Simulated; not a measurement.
## AlN (P6_3mc): the PBE gap against the wavefunction cutoff

Aim: see how gap, energy and time of AlN (P6_3mc) follow the wavefunction cutoff.

Main program and level: unnamed code; DFT, PBE, plane waves, PAW.

The database entry behind the starting cell differs from later determinations by our own check (inner coordinate u about 0.002 short), so it need not match the best structure at ambient conditions.

**1. Starting point**

Symmetry: P6_3mc, No. 186, hexagonal system. Conventional cell: a = 3.113 Å, b = 3.113 Å, c = 4.981 Å, α = 90.00°, β = 90.00°, γ = 120.00°. Nearest to Al lie 4 N at 1.89 Å. Nearest to N lie 4 Al at 1.89 Å. Farther neighbours and most contacts between anions are not listed.

The cell and positions come from the Crystallography Open Database and are kept as given unless a step says otherwise. The default PAW set here is soft_1. Its files were made with PBE.

**2. Wavefunction cutoff: 190 eV**

The input, input.yaml:

```yaml
crystal:
  lattice:
    - [3.113, 0.0, 0.0]
    - [-1.5565, 2.695937082, 0.0]
    - [0.0, 0.0, 4.981]
  atoms:
    - { symbol: Al, position: [0.3333333333, 0.6666666667, 0.0] }
    - { symbol: Al, position: [0.6666666667, 0.3333333333, 0.5] }
    - { symbol: "N", position: [0.3333333333, 0.6666666667, 0.38] }
    - { symbol: "N", position: [0.6666666667, 0.3333333333, 0.88] }
kpoints:
  mp_grid: { grid: [12, 12, 6] }
  band_path:
    path:
      - [0.0, 0.0, 0.0]
      - [0.5, 0.0, 0.0]
      - [0.33333333, 0.33333333, 0.0]
      - [0.0, 0.0, 0.5]
      - [0.5, 0.0, 0.5]
      - [0.33333333, 0.33333333, 0.5]
    npoints: 1
hamiltonian:
  xc: pbe
  pseudopotentials: { kind: paw, paw: { folder: "./paw" } }
scf:
  occupations: { method: fermi_dirac, width: 0.02 }
  n_extra_bands: 5
  max_iter: 80
output:
  eigenvalues: true
  write_density: true
  write_potential: true
  elf: true
  volumetric_format: npy
basis:
  ecutwfc: 190.0
```

The run is started by

```console
$ dft run input.yaml --threads 3 --pin off --max-ram 92160MiB --backend cuda --events-out ev --progress --plain --runs-dir out --devices 1 --max-vram 13GiB
```

Numbers of over 12 decimals in the logs are rounded to 6 here.

Log:

```text
Warning: basis.ecutwfc = 190 eV is below the records' recommended 420 eV, and the density's cutoff is lower with it unless basis.ecutrho_ratio is high enough to keep the records' density cutoff: compare with a run at a higher cutoff
Warning: basis.ecutrho_ratio 4 (ecutrho = 760 eV, dense FFT grid 15×15×24): the grid does not resolve the core-correction charge of N (measure 0.14 e/Å^2.5); warned from 0.08. The energy and each atom's force then go with where the atoms sit on the grid: [figures from the program's tests cut] If this deck is also warned that a cutoff or its ratio is below what is recommended, mend that before anything below. First try basis.xc_grid, which is 1 on this run (the dense grid itself), where it is not refused (2, then 3). Above 1 the core-correction charge is laid on the exchange–correlation grid, and this warning is never given, whether or not the level is enough: [rest of the remark cut]
scf.n_extra_bands = 5 over 8 filled bands (N_el = 16.0): the run solves 13 bands
GPUs: using 1 of 1 available (devices: 1).
Engine: dft, x86_64-unknown-linux-gnu
Pseudopotentials: kind: paw
Pseudopotential: Al, paw, valence charge 3, recommended cutoff 420 eV (normal), <dir>
Pseudopotential: N, paw, valence charge 5, recommended cutoff 420 eV (normal), <dir>
Functional definition: PBE
  parameter kappa = 0.804
  parameter beta = 0.066725
  exchange = pbe_x(kappa = kappa, mu = beta*pi^2/3)
  correlation = pbe_c(beta = beta)
device memory: the entry about to start is reckoned to put 1.4 GiB on a device that reports 71.0 GiB free (of which the cap on the GPU budget leaves the run 13.0 GiB)
GPU FFT provider: cuFFT
GPU libraries: cuBLAS 13.8.2, cuFFT 12.4.0, cuSOLVER 12.3.4
Crystal: 4 atoms, lattice volume = 41.803 Å³
Basis set: ecut = 190 eV, 251 PW (Γ)
Bands: 13, of which v1, the nominal top of the filled ones, is band 8 counted from 1 (7 counted from 0)
Symmetry: 12 space group operations
Space group: P63mc (ITA 186), of the structure as read, at distance tolerance 3.5e-5 Å
k-points: 76 of 864 (time reversal used)
Non-local potential: Al, projectors of the file, l = 0: 2, l = 1: 2, l = 2: 1
Non-local potential: N, projectors of the file, l = 0: 2, l = 1: 2, l = 2: 1
PAW form: soft (Blöchl's): semilocal exchange-correlation on the pseudo side does not see the compensation charge
PAW one-centre angular grid: Al, 110 points (default); XC on 64 Gauss nodes
PAW one-centre angular grid: N, 110 points (default); XC on 64 Gauss nodes
Initial density: superposition of atomic densities (chi_scale 0.1, normalization cell, long waves kept (reshape's long-wave potential 0.00 eV rms))
Initial wavefunctions: pseudopotential atomic-orbital guess
GPU buffer pool allocated for 5400 grid points (all kernels)
GPU transforms: local potential and band sums: pruned to the plane-wave sphere, on 15×15×24
Functional: x = pbe(κ = 0.804, μ = 0.219515), c = pbe(β = 0.066725)
SCF iter   1: F=—  HF=-1842.341264 eV  |F-HF|=—  |Δ(HF+E_count)|=         —  Δρ=1.10e-1  dr2=5.12e0  ethr=3.10e-3  ⟨swp⟩=4.8  Hψ=5624  notcnv=0
preconditioner: auto → none  [insulator: Δε(μ)=4.549 eV  Ē_g=14.758 eV  σ=0.020 eV  W_gap=1.00  n_scr=2 (ndim 8)  ℏωp=23.0 eV  f_vac=0.000  D(μ)=0.00/eV (n_scr^D=0)  ε∞_Penn≈3.4]
SCF iter   2: F=—  HF=-1841.094646 eV  |F-HF|=—  |Δ(HF+E_count)|=    1.25e0  Δρ=4.84e-2  dr2=7.76e-1  ethr=3.10e-3  ⟨swp⟩=2.2  Hψ=2402  notcnv=0  defer=76
SCF iter   3: F=—  HF=-1840.858234 eV  |F-HF|=—  |Δ(HF+E_count)|=   2.36e-1  Δρ=4.91e-3  dr2=5.07e-3  ethr=3.10e-3  ⟨swp⟩=2.4  Hψ=1663  notcnv=0  defer=76
SCF iter   4: F=—  HF=-1840.856739 eV  |F-HF|=—  |Δ(HF+E_count)|=   1.50e-3  Δρ=1.35e-4  dr2=4.46e-6  ethr=3.17e-5  ⟨swp⟩=2.0  Hψ=1872  notcnv=0  defer=76
SCF iter   5: F=—  HF=-1840.856790 eV  |F-HF|=—  |Δ(HF+E_count)|=   5.15e-5  Δρ=2.22e-5  dr2=1.72e-7  ethr=2.79e-8  ⟨swp⟩=2.0  Hψ=1504  notcnv=0  defer=76
SCF iter   6: F=-1840.856790 eV  HF=-1840.856790 eV  |F-HF|=6.86e-10  |Δ(HF+E_count)|=   4.60e-8  Δρ=3.16e-6  dr2=3.12e-9  ethr=6.25e-10  ⟨swp⟩=6.3  Hψ=4269  notcnv=0
SCF 1 converged in 6 iterations: F = -1840.856790 eV  dr2 = 3.12e-9
[...]
device memory: the entry about to start is reckoned to put 0.6 GiB on a device that reports 69.6 GiB free (of which the cap on the GPU budget leaves the run 13.0 GiB)
NSCF: frozen V_eff on 6 k-points
SCF converged after 6 iterations
Free energy (F): -1840.856790 eV
Harris-Foulkes:  -1840.856790 eV  (|F-HF|=6.86e-10)
Internal energy: -1840.856790 eV  (E = F + TS)
E sigma→0 (E₀):  -1840.856790 eV
Fermi energy:    9.091460 eV
--- Per-component energies (eV) ---
  E_band       = 30.172156
  E_kinetic    = 321.581400
  E_local      = -404.231460  (includes V_loc(G=0)·N_el)
  E_nonlocal   = 77.591061
  E_hartree    = 148.765399
  E_xc         = -203.054906
  E_vxc        = -220.338077  (∫ρ·V_xc dr)
  E_paw        = -1189.870639  (= ΣΔE_a)
  E_vpaw       = -41.987022  (= ΣTr[D̂ρ^β])
  E_aug_tail   = 0.025625  (compensation charges beyond the density's cutoff)
  E_ewald      = -591.663270
  E_smearing   = -0.000000  (= −TS)
  E_closure    = -0.000000  (closes the sum)
  Σ components = -1840.856790   (vs F -1840.856790, Δ=0.00e0)
--- Band table (eV; the first three rows and the last of 76) ---
  k-point 0: bands = [... 4 lower, 6.5956, 7.1553, 7.1553, 7.2230, 10.8964, 13.6413, 18.0838, 18.5508, ... 1 higher]
  k-point 1: bands = [... 4 lower, 6.6398, 6.6398, 7.1175, 7.1175, 11.4661, 13.7155, 17.8939, 18.5049, ... 1 higher]
  k-point 2: bands = [... 4 lower, 6.5660, 6.5660, 6.8226, 6.8226, 12.6164, 13.8112, 17.7272, 18.4953, ... 1 higher]
  k-point 75: bands = [... 4 lower, 3.5962, 3.5962, 6.6172, 6.6172, 14.7539, 14.7539, 15.0062, 15.0062, ... 1 higher]
```

Run time: 7.5 s. Hardware: 1 × NVIDIA H100 80GB HBM3 (shared by 6 runs) with 3 threads of AMD EPYC 7R13 (Zen 3), shared host; peak memory 0.87 GiB.

Reading the cycles: dr2 is the Hartree energy of the density residual (eV), the measure of convergence; HF is the Harris–Foulkes estimate of the energy, which meets the free energy F at convergence.

This step gave:

```
gap                  : 3.649 eV
valence top at       : k = (0.000, 0.083, 0.000)
conduction bottom at : Γ
least direct gap     : 3.673 eV
```

The gap is indirect, with the least direct gap 0.02 eV higher.

**3. Wavefunction cutoff: 290 eV**

input.yaml, as its differences from that of step 2:

```diff
@@ -25,3 +25,3 @@
 scf:
-  occupations: { method: fermi_dirac, width: 0.02 }
+  occupations: { method: fixed }
   n_extra_bands: 5
@@ -30,7 +30,3 @@
   eigenvalues: true
-  write_density: true
-  write_potential: true
-  elf: true
-  volumetric_format: npy
 basis:
-  ecutwfc: 190.0
+  ecutwfc: 290.0
```

Log:

```text
[...]
GPUs: using 1 of 1 available (devices: 1).
[...]
GPU FFT provider: cuFFT
GPU libraries: cuBLAS 13.8.2, cuFFT 12.4.0, cuSOLVER 12.3.4
Crystal: 4 atoms, lattice volume = 41.803 Å³
Basis set: ecut = 290 eV, 463 PW (Γ)
Bands: 13, of which v1, the nominal top of the filled ones, is band 8 counted from 1 (7 counted from 0)
[... 1 set-up line as in the run before ...]
[...]
--- Band table (eV; the first three rows and the last of 76) ---
  k-point 0: bands = [... 4 lower, 6.3072, 6.9431, 6.9431, 7.1468, 11.2878, 13.7678, 17.7784, 18.3073, ... 1 higher]
  k-point 1: bands = [... 4 lower, 6.3256, 6.5314, 6.8862, 6.8862, 11.7885, 13.8329, 17.5716, 18.2655, ... 1 higher]
  k-point 2: bands = [... 4 lower, 6.4395, 6.4395, 6.7586, 6.7586, 12.7474, 13.8898, 17.3006, 18.3130, ... 1 higher]
  k-point 75: bands = [... 4 lower, 3.3117, 3.3117, 6.3476, 6.3476, 14.5693, 14.5693, 14.9834, 14.9834, ... 1 higher]
[key lines of the parts left out:]
SCF converged after 7 iterations
Free energy (F): -1847.963834 eV
Fermi energy:    7.146785 eV
```

Elapsed: 11 s, on 1 × NVIDIA H100 80GB HBM3 (shared by 6 runs) with 3 threads; peak memory 0.85 GiB.

Numbers from this step:

```
gap                  : 4.141 eV
valence top at       : Γ
conduction bottom at : Γ
least direct gap     : 4.141 eV
```

The gap is 4.141 eV, +0.492 eV from the run before at this level.

**4. Wavefunction cutoff: 420 eV (the default)**

input.yaml, the sections that differ from step 3:

```yaml
kpoints:
  mp_grid: { grid: [12, 12, 6] }
  band_path:
    path:
      - [[0.0, 0.0, 0.0], [0.5, 0.0, 0.0], [0.33333333, 0.33333333, 0.0], [0.0, 0.0, 0.0], [0.0, 0.0, 0.5], [0.5, 0.0, 0.5], [0.33333333, 0.33333333, 0.5], [0.0, 0.0, 0.5]]
      - [[0.5, 0.0, 0.5], [0.5, 0.0, 0.0]]
      - [[0.33333333, 0.33333333, 0.5], [0.33333333, 0.33333333, 0.0]]
    npoints: 10
scf:
  occupations: { method: fermi_dirac, width: 0.02 }
  n_extra_bands: 5
output:
  eigenvalues: true
  write_density: true
  write_potential: true
  elf: true
  volumetric_format: npy
# crystal, hamiltonian: as in step 3
# basis: removed
```

Log:

```text
[...]
GPUs: using 1 of 1 available (devices: 1).
[...]
GPU FFT provider: cuFFT
GPU libraries: cuBLAS 13.8.2, cuFFT 12.4.0, cuSOLVER 12.3.4
Crystal: 4 atoms, lattice volume = 41.803 Å³
Basis set: ecut = 420 eV, 809 PW (Γ)
Bands: 13, of which v1, the nominal top of the filled ones, is band 8 counted from 1 (7 counted from 0)
[... 1 set-up line as in the run before ...]
[...]
--- Band table (eV; the first three rows and the last of 76) ---
  k-point 0: bands = [... 4 lower, 6.2838, 6.9322, 6.9322, 7.1117, 11.3254, 13.7809, 17.7266, 18.2820, ... 1 higher]
  k-point 1: bands = [... 4 lower, 6.3250, 6.5133, 6.8862, 6.8862, 11.8171, 13.8474, 17.5535, 18.2490, ... 1 higher]
  k-point 2: bands = [... 4 lower, 6.4388, 6.4388, 6.7628, 6.7628, 12.7683, 13.9055, 17.2818, 18.2961, ... 1 higher]
  k-point 75: bands = [... 4 lower, 3.2955, 3.2955, 6.3350, 6.3350, 14.5440, 14.5440, 14.9797, 14.9797, ... 1 higher]
[key lines of the parts left out:]
SCF converged after 6 iterations
Free energy (F): -1848.509524 eV
Fermi energy:    9.225243 eV
```

Run time: 6.9 s. Hardware: 1 × NVIDIA H100 80GB HBM3 (shared by 6 runs) with 3 threads; peak memory 0.91 GiB.

This step gave:

```
gap                  : 4.214 eV
valence top at       : Γ
conduction bottom at : Γ
least direct gap     : 4.214 eV
```

The gap is 4.214 eV, +0.073 eV from the run before at this level.

**5. Wavefunction cutoff: 630 eV**

input.yaml, the sections that differ from step 4:

```yaml
kpoints:
  mp_grid: { grid: [12, 12, 6] }
  band_path:
    path:
      - [0.0, 0.0, 0.0]
      - [0.5, 0.0, 0.0]
      - [0.33333333, 0.33333333, 0.0]
      - [0.0, 0.0, 0.5]
      - [0.5, 0.0, 0.5]
      - [0.33333333, 0.33333333, 0.5]
    npoints: 1
scf:
  occupations: { method: fixed }
  n_extra_bands: 5
  max_iter: 80
basis:
  ecutwfc: 630.0
# crystal, hamiltonian, output: as in step 4
```

Log:

```text
[...]
GPUs: using 1 of 1 available (devices: 1).
[...]
GPU FFT provider: cuFFT
GPU libraries: cuBLAS 13.8.2, cuFFT 12.4.0, cuSOLVER 12.3.4
Crystal: 4 atoms, lattice volume = 41.803 Å³
Basis set: ecut = 630 eV, 1485 PW (Γ)
Bands: 13, of which v1, the nominal top of the filled ones, is band 8 counted from 1 (7 counted from 0)
[... 1 set-up line as in the run before ...]
[...]
--- Band table (eV; the first three rows and the last of 76) ---
  k-point 0: bands = [... 4 lower, 6.2837, 6.9320, 6.9320, 7.1116, 11.3257, 13.7808, 17.7267, 18.2814, ... 1 higher]
  k-point 1: bands = [... 4 lower, 6.3248, 6.5133, 6.8862, 6.8862, 11.8173, 13.8474, 17.5535, 18.2484, ... 1 higher]
  k-point 2: bands = [... 4 lower, 6.4387, 6.4387, 6.7628, 6.7628, 12.7686, 13.9055, 17.2818, 18.2958, ... 1 higher]
  k-point 75: bands = [... 4 lower, 3.2954, 3.2954, 6.3351, 6.3351, 14.5440, 14.5440, 14.9794, 14.9794, ... 1 higher]
[key lines of the parts left out:]
SCF converged after 7 iterations
Free energy (F): -1848.515014 eV
Fermi energy:    7.111583 eV
```

Run time: 18 s. Hardware: 1 × NVIDIA H100 80GB HBM3 (shared by 6 runs) with 3 threads; peak memory 0.88 GiB.

This step gave:

- gap: 4.214 eV
- valence top at: Γ
- conduction bottom at: Γ
- least direct gap: 4.214 eV

The gap is 4.214 eV, as in the run before at this level.

**6. The series**

Differences are against the last row; a negative gap means that bands overlap, and a run with a band path holds that path's time. Times are wall times on 1 × NVIDIA H100 80GB HBM3 (shared by 6 runs) with 3 threads of AMD EPYC 7R13 (Zen 3), shared host, good to a factor of about two.

```
wavefunction cutoff  gap (eV)  direct gap (eV)  gap error (eV)  energy error (meV/atom)  irreducible k   time
             190 eV     3.649            3.673          −0.565                  +1914.6             76  7.5 s
             290 eV     4.141            4.141          −0.073                   +137.8             76   11 s
             420 eV     4.214            4.214         −0.0004                     +1.4             76  6.9 s
             630 eV     4.214            4.214          +0.000                     +0.0             76   18 s
```

**7. What came out**

* 190 eV: 3.649 eV
* 290 eV: 4.141 eV
* 420 eV: 4.214 eV
* 630 eV: 4.214 eV

In words: The gap holds to 0.02 eV from 420 eV on. At 190 eV the gap is off by −0.565 eV and the energy by +1915 meV/atom.

[Paths, hosts, dates, memory and timing lines, banners, echoed tables and standing remarks are left out of the program output.]

[Logs are printed without paths, hosts, clocks, repeated set-up lines and the standing remarks that a program may print on its own settings, such as how far it seeks lower states.]

[Runs of the session that timed out or met a known fault of the program may be left out.]

[Cells called generated may have been cut or substituted from an entry of the Crystallography Open Database or the Materials Project.]

[Hosts, paths, dates, database ids (printed as entryN), source tags and the programs' standing remarks are cut or masked in the printed files.]
